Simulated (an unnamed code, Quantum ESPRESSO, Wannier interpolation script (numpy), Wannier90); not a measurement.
# ZrC: spin Hall conductivity from Wannier functions, part 3 of 3

Wanted: a Wannier model of ZrC with spin–orbit coupling and its spin Hall conductivity.

Quantum ESPRESSO and Wannier90; PBE, plane waves, spinors with spin–orbit coupling; Wannier interpolation.

So far. Step 8 (Interpolation on dense meshes): The model follows the run's bands within 1.5 eV of the Fermi energy to 16 meV r.m.s. and 76 meV at worst, inside the 50 and 400 meV that were set as limits. Step 8 (Interpolation on dense meshes): On the meshes from coarse to fine the spin Hall component z:xy at 300 K reads -365, -365 and -366 (hbar/e) S/cm. The last step changes it by under 1 %, so at the Fermi energy the sum has settled for this model.

The database entry behind the starting cell differs from later determinations by our own check (an axis about 0.7 % long against later determinations), so it need not match the best structure at ambient conditions.

### Step 9. Spin Hall conductivity by postw90

Level of this step: PBE plane-wave DFT on spinors with spin-orbit coupling, PseudoDojo norm-conserving fully relativistic potentials; Wannier interpolation, rigid bands, intrinsic parts (Wannier90).

postw90 gives one component by its own formula, as a check of size and sign.

w.win reads:

```
(the same file with)
berry = true
berry_task = shc
shc_method = qiao
berry_kmesh = 20 20 20
shc_alpha = 1
shc_beta = 2
shc_gamma = 3
kubo_adpt_smr = false
kubo_smr_fixed_en_width = 0.05
fermi_energy_min = 13.6246
fermi_energy_max = 15.6246
fermi_energy_step = 0.1
```

On the command line:

```
OMP_NUM_THREADS=1 mpirun -n 2 postw90.x w > shc.out
```

Log:

```text
[excerpt: banners, tables of k-points and intermediate centres left out]
                                    SYSTEM
                                    ------
                              Lattice Vectors (Ang)
                    a_1     0.000000   2.365000   2.365000
                    a_2     2.365000   0.000000   2.365000
                    a_3     2.365000   2.365000   0.000000
                   Unit Cell Volume:      26.45595  (Ang^3)
                        Reciprocal-Space Vectors (Ang^-1)
                    b_1    -1.328369   1.328369   1.328369
                    b_2     1.328369  -1.328369   1.328369
                    b_3     1.328369   1.328369  -1.328369
 *----------------------------------------------------------------------------*
 |   Site       Fractional Coordinate          Cartesian Coordinate (Ang)     |
 +----------------------------------------------------------------------------+
 | zr   1   0.50000   0.50000   0.50000   |    2.36500   2.36500   2.36500    |
 | c    1   0.00000   0.00000   0.00000   |    0.00000   0.00000   0.00000    |
 *----------------------------------------------------------------------------*
 *-------------------------------- POSTW90 -----------------------------------*
 |  Number of Wannier Functions               :                26             |
 |  Number of electrons per state             :                 1             |
 |  Scissor shift applied to conduction bands :             0.000             |
 |  Number of valence bands                   :       not defined             |
 |  Fermi energy     :      21 steps from   13.625 to   15.625 eV             |
 |  Output verbosity (1=low, 5=high)          :                 1             |
 |  Timing Level (1=low, 5=high)              :                 1             |
[... cut ...]
 +----------------------------------------------------------------------------+
 | Completeness relation is fully satisfied [Eq. (B1), PRB 56, 12847 (1997)]  |
 +----------------------------------------------------------------------------+
 |                  b_k Vectors (Ang^-1) and Weights (Ang^2)                  |
 |                  ----------------------------------------                  |
 |            No.         b_k(x)      b_k(y)      b_k(z)        w_b           |
 |            ---        --------------------------------     --------        |
 +----------------------------------------------------------------------------+
 |                           b_k Directions (Ang^-1)                          |
 |                           -----------------------                          |
 |            No.           x           y           z                         |
 |            ---        --------------------------------                     |
 +----------------------------------------------------------------------------+
 Reading restart information from file w.chk :
 written on   at 20:35:13 ... done
 Reading overlaps from w.mmn in get_AA_R
 Reading spin matrices from w.spn in get_SS_R : Created
 Reading spin matrices from w.spn in get_SHC_R : Created
 Reading overlaps from w.mmn in get_SHC_R
 Properties calculated in module  b e r r y
   * Spin Hall Conductivity
     Qiao's SHC (Phys.Rev.B 98.214402)
     Fermi energy scan
 Calculation started
   k-points       wall      diff
 Interpolation grid: 20 20 20
 Using fixed smearing
       fixed smearing width    0.050 eV
 Output data files related to Spin Hall conductivity:
   * w-shc-fermiscan.dat
 All done: postw90 exiting
```

T = 0 K, mesh [20, 20, 20]. Spin Hall conductivity, z:xy against shift of the Fermi energy, zero at the Fermi energy typed for the model:

```
shift of the Fermi energy (eV)  spin Hall conductivity, z:xy ((hbar/e) S/cm)
                        -1.000                                           4.8
                        -0.900                                          -9.3
                        -0.800                                         -21.1
                        -0.700                                         -35.6
                        -0.600                                         -48.8
                        -0.500                                          30.2
                        -0.400                                         -25.6
                        -0.300                                          -479
                        -0.200                                          -205
                        -0.100                                          -434
                         0.000                                          -409
                         0.100                                          -292
                         0.200                                          -118
                         0.300                                           -75
                         0.400                                         -65.7
                         0.500                                         -34.9
                         0.600                                         -33.4
                         0.700                                         -30.6
                         0.800                                         -28.4
                         0.900                                         -23.8
                         1.000                                         -65.5
```

The scan is centred on the Fermi energy typed for the model. At zero temperature and on this coarse mesh it is a rough check: at zero shift it gives -409, and the dense sum at 300 K gave -366 for this component, at a Fermi energy moved by +67 meV. The two also damp close pairs of states differently (0.05 and 0.02 eV), which matters where spin–orbit splittings are that small.

### Step 10. By hand

The volume an atom is 13.23 Å³, and its cube root, d = 2.36 Å, serves as a length scale. One conductance quantum over that length gives (e²/h)/d = 3.874×10⁻⁵ S / 2.36×10⁻⁸ cm = 1642 S/cm. The computed -366 (ħ/e) × S/cm is -0.22 of that. For a sample with a resistivity of 50 μΩ cm (σ = 2×10⁴ S/cm, a value assumed for the example) the spin Hall angle, θ = (2e/ħ) σ_s/σ, would be 2 × -366/20000 = -3.7 %; authors who leave out the factor 2 quote half of that.

### Step 11. What came out

- spin Hall conductivity z:xy (spin:current,field) at 300 K: -366 (hbar/e) S/cm
- orbital Hall conductivity z:xy at 300 K, atom-centred L of all projected shells: 491 (hbar/e) S/cm
- Wannier functions: 26, miss along the path 16 meV r.m.s. near the Fermi energy

**Reading.** The spin Hall conductivity z:xy is -366 (hbar/e) S/cm. Within ±1.0 eV this spin Hall component is largest in size, about -513, with the Fermi energy shifted by -0.35 eV; away from zero shift the mesh wasn't checked. Only the intrinsic part is computed; wherever there are carriers, scattering adds side-jump and skew parts of either sign.

[Logs and program files are shortened in this print: banners, set-up blocks, solver, clock and traceback lines can be left out without a mark of their own.]

[Logs are printed without paths, hosts, clocks, repeated set-up lines and the standing remarks that a program may print on its own settings, such as how far it seeks lower states.]

[Hosts, paths, dates, database ids (printed as entryN), source tags and the programs' standing remarks are cut or masked in the printed files.]

[Where a cell is said to come from a database of computed structures, the database is the Materials Project.]

[Lattice constants of own cells that a recipe calls measured were typed without a cited source.]

[This study's Quantum ESPRESSO runs used version 7.5.]
